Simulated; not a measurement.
# The substitutional impurity Ti_Mg in MgO (Fm-3m) at charge +1

One charge state (+1) of a substitutional impurity in MgO (Fm-3m), run in a cell of 54 host atoms with 1 Mg taken out and 1 Ti put in.

Method: plane-wave PAW DFT, r2SCAN; relaxation and single points of a defect supercell at fixed charge in a uniform background.

### 1. The starting structure

The cell holds 54 atoms: 26 Mg, 27 O and 1 Ti. Its edges and angles: a = 8.925 Å, b = 8.925 Å, c = 8.925 Å, α = 60.0°, β = 60.0°, γ = 60.0°. It derives from MgO (space group Fm-3m). Nearest the centre at fractional (0.667, 0.667, 0.333): Ti51 at 0.00 Å, O28 at 2.10 Å, O44 at 2.10 Å, O32 at 2.10 Å, O34 at 2.10 Å, O46 at 2.10 Å, O50 at 2.10 Å, Mg9 at 2.98 Å. The cell carries charge +1.

Known beforehand: the electronic dielectric constant, 3.24, and the static one, 10.37, from a response run on this crystal (DFPT, PBEsol) at that run's own cell.

The cell's shortest repeat is 8.9 Å.

Spin is on, and the cell's moment is fixed at 1 μB.

### 2. Geometry, r2SCAN

Each atom starts 0.05 Å or so off its site in a random direction: a symmetric start keeps its symmetry, and would miss off-centre moves and Jahn–Teller distortions. Forces are taken at one point at (¼, ¼, ¼). The cell holds 1 electron fewer than the neutral one, with a uniform background that keeps it neutral on the whole. The electron count is odd, so at least one spin is unpaired; this run locks the moment at 1 μB.

Input file qp1_M1.relax/input.yaml:

```yaml
crystal:
  lattice:
    - [0.0, 6.31124291, 6.31124291]
    - [6.31124291, 0.0, 6.31124291]
    - [6.31124291, 6.31124291, 0.0]
  atoms:
    - { symbol: Mg, position: [0.0, 0.0, 0.0] }
    - { symbol: O, position: [0.16666667, 0.16666667, 0.16666667] }
    - { symbol: Mg, position: [0.0, 0.0, 0.33333333] }
    - { symbol: O, position: [0.16666667, 0.16666667, 0.5] }
    - { symbol: Mg, position: [0.0, 0.0, 0.66666667] }
    - { symbol: O, position: [0.16666667, 0.16666667, 0.83333333] }
    - { symbol: Mg, position: [0.0, 0.33333333, 0.0] }
    - { symbol: O, position: [0.16666667, 0.5, 0.16666667] }
    - { symbol: Mg, position: [0.0, 0.33333333, 0.33333333] }
    - { symbol: O, position: [0.16666667, 0.5, 0.5] }
    - { symbol: Mg, position: [0.0, 0.33333333, 0.66666667] }
    - { symbol: O, position: [0.16666667, 0.5, 0.83333333] }
    - { symbol: Mg, position: [0.0, 0.66666667, 0.0] }
    - { symbol: O, position: [0.16666667, 0.83333333, 0.16666667] }
    - { symbol: Mg, position: [0.0, 0.66666667, 0.33333333] }
    - { symbol: O, position: [0.16666667, 0.83333333, 0.5] }
    - { symbol: Mg, position: [0.0, 0.66666667, 0.66666667] }
    - { symbol: O, position: [0.16666667, 0.83333333, 0.83333333] }
    - { symbol: Mg, position: [0.33333333, 0.0, 0.0] }
    - { symbol: O, position: [0.5, 0.16666667, 0.16666667] }
    - { symbol: Mg, position: [0.33333333, 0.0, 0.33333333] }
    - { symbol: O, position: [0.5, 0.16666667, 0.5] }
    - { symbol: Mg, position: [0.33333333, 0.0, 0.66666667] }
    - { symbol: O, position: [0.5, 0.16666667, 0.83333333] }
    - { symbol: Mg, position: [0.33333333, 0.33333333, 0.0] }
    - { symbol: O, position: [0.5, 0.5, 0.16666667] }
    - { symbol: Mg, position: [0.33333333, 0.33333333, 0.33333333] }
    - { symbol: O, position: [0.5, 0.5, 0.5] }
    - { symbol: Mg, position: [0.33333333, 0.33333333, 0.66666667] }
    - { symbol: O, position: [0.5, 0.5, 0.83333333] }
    - { symbol: Mg, position: [0.33333333, 0.66666667, 0.0] }
    - { symbol: O, position: [0.5, 0.83333333, 0.16666667] }
    - { symbol: Mg, position: [0.33333333, 0.66666667, 0.33333333] }
    - { symbol: O, position: [0.5, 0.83333333, 0.5] }
    - { symbol: Mg, position: [0.33333333, 0.66666667, 0.66666667] }
    - { symbol: O, position: [0.5, 0.83333333, 0.83333333] }
    - { symbol: Mg, position: [0.66666667, 0.0, 0.0] }
    - { symbol: O, position: [0.83333333, 0.16666667, 0.16666667] }
    - { symbol: Mg, position: [0.66666667, 0.0, 0.33333333] }
    - { symbol: O, position: [0.83333333, 0.16666667, 0.5] }
    - { symbol: Mg, position: [0.66666667, 0.0, 0.66666667] }
    - { symbol: O, position: [0.83333333, 0.16666667, 0.83333333] }
    - { symbol: Mg, position: [0.66666667, 0.33333333, 0.0] }
    - { symbol: O, position: [0.83333333, 0.5, 0.16666667] }
    - { symbol: Mg, position: [0.66666667, 0.33333333, 0.33333333] }
    - { symbol: O, position: [0.83333333, 0.5, 0.5] }
    - { symbol: Mg, position: [0.66666667, 0.33333333, 0.66666667] }
    - { symbol: O, position: [0.83333333, 0.5, 0.83333333] }
    - { symbol: Mg, position: [0.66666667, 0.66666667, 0.0] }
    - { symbol: O, position: [0.83333333, 0.83333333, 0.16666667] }
    - { symbol: Ti, position: [0.66666667, 0.66666667, 0.33333333], spin: 1.0 }
    - { symbol: O, position: [0.83333333, 0.83333333, 0.5] }
    - { symbol: Mg, position: [0.66666667, 0.66666667, 0.66666667] }
    - { symbol: O, position: [0.83333333, 0.83333333, 0.83333333] }
  host:
    repeats: [3, 3, 3]
    atoms:
      - { symbol: Mg, position: [0.0, 0.0, 0.0] }
      - { symbol: O, position: [0.5, 0.5, 0.5] }
total_charge: 1
basis:
  ecutwfc: 500
  xc_grid: 2
hamiltonian:
  xc: r2scan
  pseudopotentials: { kind: paw, paw: { folder: soft_1 } }
kpoints:
  mp_grid: { grid: [1, 1, 1], shift: [0.25, 0.25, 0.25] }
magnetization:
  spin_polarized: true
  initial_magnetization: 1
  spin_locking: { lock_magnetization: hard }
scf:
  occupations: { method: fixed }
  max_iter: 80
output:
  forces: true
  charged_corrections:
    epsilon: 3.24
    static_epsilon: 10.37
    defect_position: [0.666667, 0.666667, 0.333333]
relax:
  f_tol: 0.02
  max_steps: 80
  random_displacement: { amplitude: 0.05, seed: 248 }
checkpoint:
  write: "../qp1_M1.relax.run"
  compress: false
  write_wavefunctions: true
  write_every: 100000
```

Started as:

```console
$ dft run input.yaml --threads 4 --pin off --max-ram 15073MiB --backend cpu --events-out ev --progress --plain --runs-dir out
```

Numbers of over 12 decimals in the logs are rounded to 6 here.

What it wrote:

```text
[... repeated set-up lines and file paths are left out, and long positions are rounded to six places ...]
Warning: This run holds its total moment fixed (magnetization.spin_locking.lock_magnetization: hard) and mixes its density by anderson or broyden (scf.mixing.algorithm, typed or taken by auto). [...]
Engine: dft, x86_64-unknown-linux-gnu
Pseudopotentials: kind: paw
Pseudopotential: Mg, paw, valence charge 10, recommended cutoff 500 eV (meta_gga), soft_1/Mg.paw
Pseudopotential: O, paw, valence charge 6, recommended cutoff 500 eV (meta_gga), soft_1/O.paw
Pseudopotential: Ti, paw, valence charge 12, recommended cutoff 500 eV (meta_gga), soft_1/Ti.paw
Functional definition: r2SCAN
  parameter k0 = 0.174
  parameter k1 = 0.065
  parameter a1 = 4.9479
  exchange = r2scan_x(k0 = k0, k1 = k1, a1 = a1)
  correlation = r2scan_c
Crystal: 54 atoms, lattice volume = 502.776 Å³
Basis set: ecut = 500 eV, 12675 PW (Γ), exchange–correlation on 144×144×144 points (8 copies of the dense FFT grid, shifted against one another)
Bands: 271, of which v1, the nominal top of the filled ones, is band 217 counted from 1 (216 counted from 0)
Symmetry: 1 space group operations
k-points: 1
Non-local potential: Mg, projectors of the file, l = 0: 3, l = 1: 2, l = 2: 1
Non-local potential: O, projectors of the file, l = 0: 2, l = 1: 2, l = 2: 1
Non-local potential: Ti, projectors of the file, l = 0: 3, l = 1: 2, l = 2: 3, l = 3: 1
PAW form: soft (Blöchl's): semilocal exchange-correlation on the pseudo side does not see the compensation charge
PAW frozen core: Mg, regenerated for the run's functional (the file was generated under x = pbe(κ = 0.804, μ = 0.219515), c = pbe(β = 0.066725))
PAW frozen core: O, regenerated for the run's functional (the file was generated under x = pbe(κ = 0.804, μ = 0.219515), c = pbe(β = 0.066725))
PAW frozen core: Ti, regenerated for the run's functional (the file was generated under x = pbe(κ = 0.804, μ = 0.219515), c = pbe(β = 0.066725))
PAW one-centre angular grid: Mg, 302 points (default); XC on 224 Gauss nodes
PAW one-centre angular grid: O, 302 points (default); XC on 160 Gauss nodes
PAW one-centre angular grid: Ti, 590 points (default); XC on 160 Gauss nodes
Initial density: superposition of atomic densities (chi_scale 0.1, normalization cell, long waves kept (reshape's long-wave potential 0.05 eV rms))
Starting moments: Σ|m| = 1 μB on 1 of 54 sites
Initial wavefunctions: pseudopotential atomic-orbital guess
Functional: x = r2scan, c = r2scan; τ floored in thin density (d = 2e-4 eV/Å³)
SCF iter   1: F=—  HF=-68029.709188 eV  |F-HF|=—  |Δ(HF+E_count)|=         —  Δρ=4.35e-2 (↑4.35e-2 ↓4.20e-2)  dr2=1.93e1  dr2_τ=4.86e-1  dr2_m=2.12e-1  M=1.000 μB ∫|m|=1.155 μB  β_m=1.20  ethr=3.10e-3  ⟨swp⟩=5.0  Hψ=1525  notcnv=0  defer=103
preconditioner: auto → Resta (q_TF=auto, 2.661 Å⁻¹)  ε∞=3.2  [insulator: Δε(μ)=0.037 eV  Ē_g=16.481 eV  n_scr=168 (ndim 8)  ℏωp=24.4 eV  f_vac=0.000  ε∞_Penn≈3.2]
spin=Collinear: Resta preconditioning applied to the charge; magnetization (m = ρ↑ − ρ↓) channel mixes plain (no charge-response kernel on spin).
SCF iter   2: F=—  HF=-68035.445686 eV  |F-HF|=—  |Δ(HF+E_count)|=    5.74e0  Δρ=2.95e-2 (↑2.94e-2 ↓2.95e-2)  dr2=1.01e1  dr2_τ=8.92e-2  dr2_m=1.32e-3  M=1.000 μB ∫|m|=1.146 μB  β_m=1.20  ethr=3.10e-3  ⟨swp⟩=2.0  Hψ=967  notcnv=0  defer=104  κ⁻¹=1.0e0(r=1)
SCF iter   3: F=—  HF=-68039.509734 eV  |F-HF|=—  |Δ(HF+E_count)|=    4.06e0  Δρ=1.06e-2 (↑1.05e-2 ↓1.06e-2)  dr2=1.45e0  dr2_τ=2.73e-2  dr2_m=2.09e-3  M=1.000 μB ∫|m|=1.108 μB  β_m=1.20  ethr=2.32e-3  ⟨swp⟩=2.0  Hψ=828  notcnv=0  defer=104  κ⁻¹=1.3e-1(r=2)
SCF iter   4: F=—  HF=-68040.776707 eV  |F-HF|=—  |Δ(HF+E_count)|=    1.27e0  Δρ=4.63e-3 (↑4.63e-3 ↓4.60e-3)  dr2=1.70e-1  dr2_τ=3.86e-3  dr2_m=1.64e-4  M=1.000 μB ∫|m|=1.114 μB  β_m=1.20  ethr=3.34e-4  ⟨swp⟩=2.0  Hψ=896  notcnv=0  defer=105  κ⁻¹=6.5e-3(r=3)
SCF iter   5: F=—  HF=-68040.857653 eV  |F-HF|=—  |Δ(HF+E_count)|=   8.09e-2  Δρ=1.53e-3 (↑1.53e-3 ↓1.52e-3)  dr2=2.28e-2  dr2_τ=3.81e-4  dr2_m=1.80e-4  M=1.000 μB ∫|m|=1.114 μB  β_m=1.20  ethr=3.93e-5  ⟨swp⟩=2.0  Hψ=881  notcnv=0  defer=105  κ⁻¹=1.8e-3(r=4)
SCF iter   6: F=—  HF=-68040.873322 eV  |F-HF|=—  |Δ(HF+E_count)|=   1.57e-2  Δρ=6.40e-4 (↑6.40e-4 ↓5.74e-4)  dr2=2.78e-3  dr2_τ=8.20e-5  dr2_m=3.86e-5  M=1.000 μB ∫|m|=1.112 μB  β_m=1.20  ethr=5.25e-6  ⟨swp⟩=2.0  Hψ=881  notcnv=0  defer=105  κ⁻¹=2.5e-4(r=5)
SCF iter   7: F=—  HF=-68040.879697 eV  |F-HF|=—  |Δ(HF+E_count)|=   6.37e-3  Δρ=4.56e-4 (↑4.56e-4 ↓3.55e-4)  dr2=1.11e-3  dr2_τ=3.01e-5  dr2_m=3.01e-5  M=1.000 μB ∫|m|=1.112 μB  β_m=1.20  ethr=6.42e-7  ⟨swp⟩=2.0  Hψ=878  notcnv=0  defer=105  κ⁻¹=3.6e-5(r=6)
SCF iter   8: F=—  HF=-68040.881786 eV  |F-HF|=—  |Δ(HF+E_count)|=   2.09e-3  Δρ=3.83e-4 (↑3.83e-4 ↓2.37e-4)  dr2=7.07e-4  dr2_τ=1.09e-5  dr2_m=3.06e-5  M=1.000 μB ∫|m|=1.112 μB  β_m=1.20  ethr=2.56e-7  ⟨swp⟩=2.0  Hψ=881  notcnv=0  defer=105  κ⁻¹=1.1e-5(r=7)
SCF iter   9: F=—  HF=-68040.882472 eV  |F-HF|=—  |Δ(HF+E_count)|=   6.86e-4  Δρ=3.75e-4 (↑3.75e-4 ↓2.11e-4)  dr2=6.40e-4  dr2_τ=6.93e-6  dr2_m=3.27e-5  M=1.000 μB ∫|m|=1.112 μB  β_m=1.20  ethr=1.63e-7  ⟨swp⟩=2.0  Hψ=881  notcnv=0  defer=105  κ⁻¹=8.3e-7(r=8)
SCF iter  10: F=—  HF=-68040.882425 eV  |F-HF|=—  |Δ(HF+E_count)|=   4.66e-5  Δρ=3.74e-4 (↑3.74e-4 ↓2.10e-4)  dr2=6.35e-4  dr2_τ=6.91e-6  dr2_m=3.26e-5  M=1.000 μB ∫|m|=1.112 μB  β_m=1.20  ethr=1.48e-7  ⟨swp⟩=1.0  Hψ=444  notcnv=0  defer=105  κ⁻¹=7.9e-9(r=8)
SCF iter  11: F=—  HF=-68040.881080 eV  |F-HF|=—  |Δ(HF+E_count)|=   1.35e-3  Δρ=3.47e-4 (↑3.47e-4 ↓1.95e-4)  dr2=5.44e-4  dr2_τ=7.68e-6  dr2_m=3.62e-5  M=1.000 μB ∫|m|=1.113 μB  β_m=1.20  ethr=1.47e-7  ⟨swp⟩=3.0  Hψ=1132  notcnv=0  defer=105  κ⁻¹=3.6e-8(r=8)
SCF iter  12: F=—  HF=-68040.879771 eV  |F-HF|=—  |Δ(HF+E_count)|=   1.31e-3  Δρ=3.88e-4 (↑3.88e-4 ↓1.85e-4)  dr2=5.88e-4  dr2_τ=1.07e-5  dr2_m=7.07e-5  M=1.000 μB ∫|m|=1.114 μB  β_m=1.20  ethr=1.26e-7  ⟨swp⟩=3.0  Hψ=1133  notcnv=0  defer=105  κ⁻¹=3.7e-7(r=8)
SCF iter  13: F=—  HF=-68040.879769 eV  |F-HF|=—  |Δ(HF+E_count)|=   1.74e-6  Δρ=4.17e-4 (↑4.17e-4 ↓1.81e-4)  dr2=6.12e-4  dr2_τ=1.33e-5  dr2_m=1.05e-4  M=1.000 μB ∫|m|=1.114 μB  β_m=1.20  ethr=1.26e-7  ⟨swp⟩=2.0  Hψ=637  notcnv=0  defer=105  κ⁻¹=1.4e-2(r=7)
SCF iter  14: F=—  HF=-68040.882118 eV  |F-HF|=—  |Δ(HF+E_count)|=   2.35e-3  Δρ=4.76e-4 (↑4.76e-4 ↓2.57e-4)  dr2=6.05e-4  dr2_τ=3.14e-5  dr2_m=3.15e-4  M=1.000 μB ∫|m|=1.112 μB  β_m=1.20  ethr=1.26e-7  ⟨swp⟩=3.5  Hψ=1215  notcnv=0  defer=105  κ⁻¹=8.5e-3(r=7)
[...]
SCF iter   4: F=—  HF=-68042.187538 eV  |F-HF|=—  |Δ(HF+E_count)|=   8.95e-5  Δρ=6.22e-5 (↑6.22e-5 ↓5.21e-5)  dr2=2.77e-5  dr2_τ=4.25e-7  dr2_m=2.75e-7  M=1.000 μB ∫|m|=1.124 μB  β_m=1.20  ethr=6.47e-8  ⟨swp⟩=2.0  Hψ=851  notcnv=0  defer=100  κ⁻¹=6.1e-4(r=3)
SCF iter   5: F=—  HF=-68042.188125 eV  |F-HF|=—  |Δ(HF+E_count)|=   5.87e-4  Δρ=4.29e-5 (↑4.29e-5 ↓3.42e-5)  dr2=1.13e-5  dr2_τ=1.56e-7  dr2_m=2.23e-7  M=1.000 μB ∫|m|=1.124 μB  β_m=1.20  ethr=6.39e-9  ⟨swp⟩=2.0  Hψ=787  notcnv=0  defer=100  κ⁻¹=2.4e-4(r=4)
SCF iter   6: F=—  HF=-68042.188132 eV  |F-HF|=—  |Δ(HF+E_count)|=   6.86e-6  Δρ=2.97e-5 (↑2.97e-5 ↓1.96e-5)  dr2=4.70e-6  dr2_τ=5.02e-8  dr2_m=1.40e-7  M=1.000 μB ∫|m|=1.124 μB  β_m=1.20  ethr=2.61e-9  ⟨swp⟩=2.0  Hψ=785  notcnv=0  defer=100  κ⁻¹=1.0e-4(r=5)
SCF iter   7: F=—  HF=-68042.188136 eV  |F-HF|=—  |Δ(HF+E_count)|=   3.95e-6  Δρ=2.21e-5 (↑2.21e-5 ↓1.39e-5)  dr2=2.43e-6  dr2_τ=2.61e-8  dr2_m=9.35e-8  M=1.000 μB ∫|m|=1.124 μB  β_m=1.20  ethr=1.09e-9  ⟨swp⟩=2.5  Hψ=794  notcnv=0  defer=100  κ⁻¹=2.4e-5(r=6)
SCF iter   8: F=—  HF=-68042.188138 eV  |F-HF|=—  |Δ(HF+E_count)|=   2.18e-6  Δρ=1.76e-5 (↑1.76e-5 ↓1.18e-5)  dr2=1.64e-6  dr2_τ=1.86e-8  dr2_m=5.39e-8  M=1.000 μB ∫|m|=1.124 μB  β_m=1.20  ethr=5.62e-10  ⟨swp⟩=2.0  Hψ=795  notcnv=0  defer=100  κ⁻¹=7.7e-6(r=7)
SCF iter   9: F=—  HF=-68042.188141 eV  |F-HF|=—  |Δ(HF+E_count)|=   2.66e-6  Δρ=7.43e-6 (↑7.43e-6 ↓6.15e-6)  dr2=3.80e-7  dr2_τ=8.11e-9  dr2_m=7.16e-9  M=1.000 μB ∫|m|=1.124 μB  β_m=1.20  ethr=3.79e-10  ⟨swp⟩=3.0  Hψ=1096  notcnv=0  defer=102  κ⁻¹=2.1e-6(r=8)
SCF iter  10: F=-68042.188141 eV  HF=-68042.188141 eV  |F-HF|=1.26e-7  |Δ(HF+E_count)|=   3.04e-7  Δρ=3.56e-6 (↑3.36e-6 ↓3.56e-6)  dr2=9.89e-8  dr2_τ=3.65e-9  dr2_m=1.48e-9  M=1.000 μB ∫|m|=1.124 μB  ethr=2.31e-11  ⟨swp⟩=2.0  Hψ=1778  notcnv=0
SCF 10 converged in 10 iterations: F = -68042.188141 eV  dr2 = 9.89e-8
relax step  10: F+E_penalty+E_count = -68042.18814149 eV  Δ(F+E_penalty+E_count) = -1.887e-4 eV  max|allowed force component| = 6.377e-3 eV/Å  Δτ_max = 0.0027 Å  (10 SCF iters, accepted)
NSCF: frozen V_eff on 1 k-points
the band table was solved once a step of the walk had ended and its energy, with any forces and stress, was formed, with the checks that follow a solve (2244 applications of the Hamiltonian). They found nothing against the state; [...]
iter 1 solved again at ethr=2.28e-11 eV; its pass at ethr=3.10e-3 eV (dr2=9.88e-8 eV) is discarded
SCF iter   1: F=—  HF=-68042.188141 eV  |F-HF|=—  |Δ(HF+E_count)|=         —  Δρ=3.56e-6 (↑3.36e-6 ↓3.56e-6)  dr2=9.89e-8  dr2_τ=3.65e-9  dr2_m=1.48e-9  M=1.000 μB ∫|m|=1.124 μB  β_m=1.20  ethr=2.28e-11  ⟨swp⟩=1.0  Hψ=1506  notcnv=0
SCF iter   2: F=-68042.188141 eV  HF=-68042.188141 eV  |F-HF|=7.10e-8  |Δ(HF+E_count)|=   6.56e-8  Δρ=2.47e-6 (↑2.35e-6 ↓2.47e-6)  dr2=5.18e-8  dr2_τ=1.89e-9  dr2_m=2.30e-10  M=1.000 μB ∫|m|=1.124 μB  ethr=2.28e-11  ⟨swp⟩=3.0  Hψ=1256  notcnv=0
SCF 11 converged in 2 iterations: F = -68042.188141 eV  dr2 = 5.18e-8
NSCF: frozen V_eff on 1 k-points
the band table was solved once a step of the walk had ended and its energy, with any forces and stress, was formed, with the checks that follow a solve (1589 applications of the Hamiltonian). They found nothing against the state; [...]
SCF converged after 2 iterations
Stability not checked: this state was not tested for a lower state beside it, because the mixer in use, unlike msr1, does not test its closes by its own steps (another_mixer; see scf.mixing.algorithm and scf.lower_state_search)
Magnetization: 1.0000 μB (217.0000 up, 216.0000 down)
Absolute magnetization: 1.1157 μB (∫|ρ↑−ρ↓|, with the PAW one-centre terms)
Spin contamination: 0.0031 ħ² per cell (⟨S²⟩ above its minimum at these occupations)
Per-site moments (μB) at R_I (Å): [(4.1456074457952305e-6, 0.861525), (-0.000171365, 0.858458), (4.391178660844641e-6, 0.868092), [... 51 left out ...]
Free energy (F): -68042.188141 eV
Harris-Foulkes:  -68042.188141 eV  (|F-HF|=7.10e-8)
Internal energy: -68042.188141 eV  (E = F + TS)
E sigma→0 (E₀):  -68042.188141 eV
Fermi energy:    11.265005 (↑ 11.265005, ↓ 7.857501) eV
--- Per-component energies (eV) ---
  E_band       = -8249.690560
  E_kinetic    = 6800.746697
  E_local      = -45014.257856  (includes V_loc(G=0)·N_el)
  E_nonlocal   = 6523.901112
  E_hartree    = 15021.956276
  E_xc         = -2742.698849
  E_vxc        = -3949.482600  (∫ρ·V_xc dr)
  E_paw        = -13415.560360  (= ΣΔE_a)
  E_vpaw       = -2906.580644  (= ΣTr[D̂ρ^β])
  E_aug_tail   = 0.007736  (compensation charges beyond the density's cutoff)
  E_vtau       = 252.063684  (kinetic-family band-sum trace: ∫τ·v_τ [+ j·A + Jᵃ·Aᵃ] dr)
  E_ewald      = -35214.485622
  E_core_change = -1.797277  (= ΣΔE_core)
  E_smearing   = -0.000000  (= −TS)
  E_closure    = 0.000000  (closes the sum)
  E_deformation_potential = 18.630647  (in the stress; not in F)
  Σ components = -68042.188141   (vs F -68042.188141, Δ=0.00e0)
--- Forces (eV/Å), atoms counted from 1 ---
  atom   1  Mg    -0.00057138    -0.00125055    -0.00091743
  atom   2  O     -0.00327907     0.00307306    -0.00209553
  [... 25 atoms left out ...]
  atom  28  O     -0.00097885    -0.00088626    -0.00130660
  [... 3 atoms left out ...]
  atom  32  O      0.00097276    -0.00183849    -0.00192477
  [... 1 atom left out ...]
  atom  34  O     -0.00460505    -0.00083613     0.00019761
  atom  35  Mg    -0.00020463     0.00097685     0.00054318
  [... 8 atoms left out ...]
  atom  44  O      0.00611188     0.00134420    -0.00189485
  [... 1 atom left out ...]
  atom  46  O     -0.00093103     0.00061462     0.00022950
  atom  47  Mg     0.00071687     0.00201404    -0.00168332
  [... 2 atoms left out ...]
  atom  50  O      0.00045937     0.00093672    -0.00076922
  atom  51  Ti    -0.00408430     0.00121021    -0.00081711
  [... 1 atom left out ...]
  atom  53  Mg     0.00049511     0.00072883    -0.00231099
  [... 1 atom left out ...]
  max |Σ_I F_I| component: 2.20e-2 eV/Å
--- Charged-cell corrections in eV (Makov–Payne, q = +1.000 e, ε = 10.370) ---
  F (periodic)     = -68042.188141  (uncorrected; the corrections below are reported, never added to it)
  E_corr1          = +0.252188  (monopole, q²α_M/2εL)
  F Makov-Payne    = -68041.935953  (F + E_corr1; no measured alignment; for a localised charge, not one spread in a band: unchecked)
  no potential alignment in this run, which stands beside a crystal: run the host's input off dft write-host-input, and read the two finished runs by dft place-levels (neither reads a slab, a wire or a sheet, whose cell leaves a vacuum)
--- Band table (eV) ---
  k-point 0 ↑: bands = ["-67.0321", "-67.0318", "-67.0256", "-67.0238", [... 263 left out ...] "21.2501", "21.2567", "21.3211", "21.5495"]
  k-point 0 ↓: bands = ["-67.0321", "-67.0318", "-67.0257", "-67.0239", [... 263 left out ...] "21.2679", "21.2741", "21.3315", "21.5600"]
--- Relaxed structure (10 steps of the walk, 8 accepted, 0 SCFs on fresh bases) ---
  F+E_penalty+E_count = -68042.18814149 eV   max|allowed force component| = 6.377e-3 eV/Å
  atoms:
    - { symbol: Mg, position: [0.001121, 0.000610, -0.001086] }
    - { symbol: O, position: [0.167879, 0.164768, 0.166469] }
    [... 25 atoms left out ...]
    - { symbol: O, position: [0.500366, 0.499855, 0.500077] }
    [... 3 atoms left out ...]
    - { symbol: O, position: [0.506857, 0.826403, 0.173738] }
    [... 1 atom left out ...]
    - { symbol: O, position: [0.499953, 0.832316, 0.499732] }
    - { symbol: Mg, position: [0.330569, 0.666069, 0.669487] }
    [... 8 atoms left out ...]
    - { symbol: O, position: [0.833186, 0.499841, 0.167234] }
    [... 1 atom left out ...]
    - { symbol: O, position: [0.826304, 0.505762, 0.493221] }
    - { symbol: Mg, position: [0.665042, 0.329026, 0.670534] }
    [... 2 atoms left out ...]
    - { symbol: O, position: [0.832800, 0.832316, 0.166869] }
    - { symbol: Ti, position: [0.666565, 0.666110, 0.333481] }
    [... 1 atom left out ...]
    - { symbol: Mg, position: [0.665001, 0.667572, 0.670520] }
    [... 1 atom left out ...]
```

It took 7.1 min on 4 threads of Intel Xeon Platinum 8259CL at 2.50GHz (Skylake/Cascade Lake), shared host; peak memory 2.5 GiB; 27 min of CPU time.

[end of part 1 of 2]

[Logs are printed without paths, hosts, clocks, repeated set-up lines and the standing remarks that a program may print on its own settings, such as how far it seeks lower states.]

[Hosts, paths, dates, database ids (printed as entryN), source tags and the programs' standing remarks are cut or masked in the printed files.]

[A defect's name tells the site on which it was built; relaxed atoms can leave that site.]

[For some hosts the program warned that the k-mesh of the response run may be too coarse for force constants and the static dielectric constant; such warnings are not shown here.]
